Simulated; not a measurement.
# Collinear magnetic orders of ZrMnNi, part 2 of 2

Wanted: the moments of ZrMnNi and the energy of each order that was tried.

Plane-wave spin-polarised DFT; first run at PBEsol; each input names its own settings.

So far, largest site moment (μB): step 2 (run 1 (ferro ++++)) 2.19; step 3 (run 2 (ferri ++−−)) 2.19; step 4 (order 3, typed as antiferro +−+−) 2.06; step 5 (start 4: antiferro q=(0,1/2,1/2) +−+−−+−+) 2.06.

In doubt: warnings of the run leave room for a lower electronic state (steps 6, 7), so energies may not be the lowest and differences between runs may mislead.

### Step 6. Order 5, typed as antiferro q=(1/2,1/2,1/2) +−+−+−−+

Level of this step: PBEsol; plane-wave spin-polarised DFT, collinear, default PAW files, self-consistent single point.

A self-consistent run from these starting moments shows which magnetic state they lead to.

The cell is doubled to 12 atoms to hold this order.

This run holds the same structure in another cell (a 5.006 → 10.012 Å, b 10.012 → 7.070 Å, c 5.007 → 5.018 Å, α 60.0 → 90.0°, β 120.0 → 59.9°, γ 90.1 → 45.1°).

File input.yaml:

```yaml
crystal:
  lattice:
    - [-5.006880282, 5.0180865102, 7.07039]
    - [0.0, 0.0, 7.07039]
    - [0.0, 5.0180865102, 0.0]
  atoms:
    - { symbol: Zr, position: [0.5, 0.873717, 0.25] }
    - { symbol: Zr, position: [0.0, 0.873717, 0.25] }
    - { symbol: Zr, position: [0.0, 0.126283, 0.75] }
    - { symbol: Zr, position: [0.5, 0.126283, 0.75] }
    - { symbol: Mn, position: [0.5, 0.5, 0.5], spin: 3.5 }
    - { symbol: Mn, position: [0.0, 0.5, 0.5], spin: -3.5 }
    - { symbol: Mn, position: [0.0, 0.5, 0.0], spin: 3.5 }
    - { symbol: Mn, position: [0.5, 0.5, 0.0], spin: -3.5 }
    - { symbol: Ni, position: [0.25, 0.0, 0.0], spin: 1.0 }
    - { symbol: Ni, position: [0.75, 0.0, 0.0], spin: -1.0 }
    - { symbol: Ni, position: [0.75, 0.5, 0.5], spin: -1.0 }
    - { symbol: Ni, position: [0.25, 0.5, 0.5], spin: 1.0 }
magnetization:
  spin_polarized: true
kpoints:
  mp_grid: { grid: [5, 10, 10] }
hamiltonian:
  xc: pbesol
scf:
  occupations: { method: fermi_dirac, width: 0.1 }
checkpoint:
  write: ground.run
  compress: false
  write_wavefunctions: false
  write_every: 100000
```

Command:

```sh
$ dft run input.yaml --threads 4 --pin off --max-ram 8192MiB --backend cpu --events-out ev --progress --plain --runs-dir out
```

Numbers of over 12 decimals in the logs are rounded to 6 here.

Log:

```text
[...]
Crystal: 12 atoms, lattice volume = 177.643 Å³
Basis set: ecut = 420 eV, 3515 PW (Γ)
Bands: 119, of which v1, the nominal top of the filled ones, is band 90 counted from 1 (89 counted from 0)
Symmetry: 4 space group operations
[...]
k-points: 108 of 500 (time reversal used)
[...]
Starting moments: Σ|m| = 18 μB on 8 of 12 sites
[...]
Free energy (F): -55212.764415 eV
[...]
Internal energy: -55212.275712 eV  (E = F + TS)
E sigma→0 (E₀):  -55212.520064 eV
Entropy (-TS):   -0.488702 eV (-40.725 meV/atom)
Fermi energy:    16.556199 eV
[...]
[key lines of the parts left out:]
SCF converged after 17 iterations
Magnetization: 0.0000 μB (90.0000 up, 90.0000 down)
```

Wall time 3.6 min (4 threads of Arm Neoverse V1, shared host); peak memory 2.7 GiB; 14 min of CPU time.

The run ends antiferromagnetic, with moments up to 2.14 μB; some typed moments fell under 0.15 μB, 0.300 meV an atom below the first run in free energy.

### Step 7. Order 6, typed as antiferro q=(0,0,1/2) +−+−−+−+

The cell is doubled to 12 atoms to hold this order.

This run holds the same structure in another cell (a 10.012 → 5.006 Å, b 7.070 → 5.006 Å, c 5.018 → 10.012 Å, α 90.0 → 120.0°, β 59.9 → 119.8°, γ 45.1 → 90.1°).

File input.yaml:

```yaml
crystal:
  lattice:
    - [-2.503440141, 2.5090432551, 3.535195]
    - [2.503440141, -2.5090432551, 3.535195]
    - [5.006880282, 5.0180865102, -7.07039]
  atoms:
    - { symbol: Zr, position: [0.123717, 0.873717, 0.125] }
    - { symbol: Zr, position: [0.123717, 0.873717, 0.625] }
    - { symbol: Zr, position: [0.876283, 0.126283, 0.375] }
    - { symbol: Zr, position: [0.876283, 0.126283, 0.875] }
    - { symbol: Mn, position: [0.0, 0.5, 0.25], spin: 3.5 }
    - { symbol: Mn, position: [0.0, 0.5, 0.75], spin: -3.5 }
    - { symbol: Mn, position: [0.5, 0.5, 0.0], spin: 3.5 }
    - { symbol: Mn, position: [0.5, 0.5, 0.5], spin: -3.5 }
    - { symbol: Ni, position: [0.5, 0.0, 0.0], spin: -1.0 }
    - { symbol: Ni, position: [0.5, 0.0, 0.5], spin: 1.0 }
    - { symbol: Ni, position: [0.5, 0.5, 0.25], spin: -1.0 }
    - { symbol: Ni, position: [0.5, 0.5, 0.75], spin: 1.0 }
magnetization:
  spin_polarized: true
kpoints:
  mp_grid: { grid: [10, 10, 5] }
hamiltonian:
  xc: pbesol
scf:
  occupations: { method: fermi_dirac, width: 0.1 }
checkpoint:
  write: ground.run
  compress: false
  write_wavefunctions: false
  write_every: 100000
```

Log:

```text
[...]
Crystal: 12 atoms, lattice volume = 177.643 Å³
Basis set: ecut = 420 eV, 3515 PW (Γ)
Bands: 119, of which v1, the nominal top of the filled ones, is band 90 counted from 1 (89 counted from 0)
Symmetry: 2 space group operations
[...]
k-points: 141 of 500 (time reversal used)
[...]
Starting moments: Σ|m| = 18 μB on 8 of 12 sites
[...]
Free energy (F): -55212.692075 eV
[...]
Internal energy: -55212.198508 eV  (E = F + TS)
E sigma→0 (E₀):  -55212.445291 eV
Entropy (-TS):   -0.493567 eV (-41.131 meV/atom)
Fermi energy:    16.556549 eV
[...]
[key lines of the parts left out:]
SCF converged after 18 iterations
Magnetization: 0.0000 μB (90.0000 up, 90.0000 down)
```

It took 4.3 min on 4 threads; peak memory 3.5 GiB.

The run ends antiferromagnetic, with moments up to 2.01 μB; some typed moments fell under 0.15 μB, 5.73 meV an atom above the first run in free energy.

### Step 8. The states side by side

Lowest of the starts tried; no proof of the ground state; magnetic atoms are those with over 0.25 μB in the lowest state with moments; «order kept» is no where a typed moment turned over or fell under 0.15 μB. Ranking, by row:

| typed order | final state | order kept | energy over the lowest (meV an atom) | energy (meV a magnetic atom) | largest moment (μB) | net moment (μB a cell) | atoms |
| --- | --- | --- | --- | --- | --- | --- | --- |
| antiferro +-+- | antiferromagnetic | no | 0 | 0 | 2.065 | 0 | 6 |
| antiferro q=(1/2,1/2,1/2) +-+-+--+ | antiferromagnetic | no | 6.274 | 18.82 | 2.137 | 0 | 12 |
| ferri ++-- | ferromagnetic | no | 6.574 | 19.72 | 2.187 | 4.177 | 6 |
| ferro ++++ | ferromagnetic | yes | 6.574 | 19.72 | 2.187 | 4.177 | 6 |
| antiferro q=(0,0,1/2) +-+--+-+ | antiferromagnetic | no | 12.3 | 36.91 | 2.011 | 0 | 12 |
| antiferro q=(0,1/2,1/2) +-+--+-+ | antiferromagnetic | no | 12.45 | 37.34 | 2.065 | 0 | 12 |

### Step 9. What came out

| Property | Result |
| --- | --- |
| lowest state found | antiferromagnetic (typed antiferro +−+−) |
| largest site moment in that state | 2.06 μB |
| net moment a cell in that state | 0 μB |
| next state | antiferromagnetic, 18.8 meV a magnetic atom higher |

Of the runs that finished, the antiferromagnetic state from the start «antiferro +−+−» lies lowest, with moments up to 2.06 μB, 19 meV a magnetic atom below the next, another antiferromagnetic state. 5 of 6 starts lost or turned typed moments, so their energies belong to the state reached, not the one typed.

To bear in mind: Only free energies at a smearing of 0.1 eV are compared; with states at the Fermi level the differences shift at zero width. Only 5 distinct end states were reached, which is no proof of the ground state: further patterns and wavevectors are not in the ranking. The cell is a computed entry of a database, at its computed volume; whether it is the phase that this substance takes at low temperature was not checked, so the results belong to this structure alone.

[Logs and program files are shortened in this print: banners, set-up blocks, solver, clock and traceback lines can be left out without a mark of their own.]

[Logs are printed without paths, hosts, clocks, repeated set-up lines and the standing remarks that a program may print on its own settings, such as how far it seeks lower states.]

[Hosts, paths, dates, database ids (printed as entryN), source tags and the programs' standing remarks are cut or masked in the printed files.]

[Where a cell is said to come from a database of computed structures, the database is the Materials Project.]
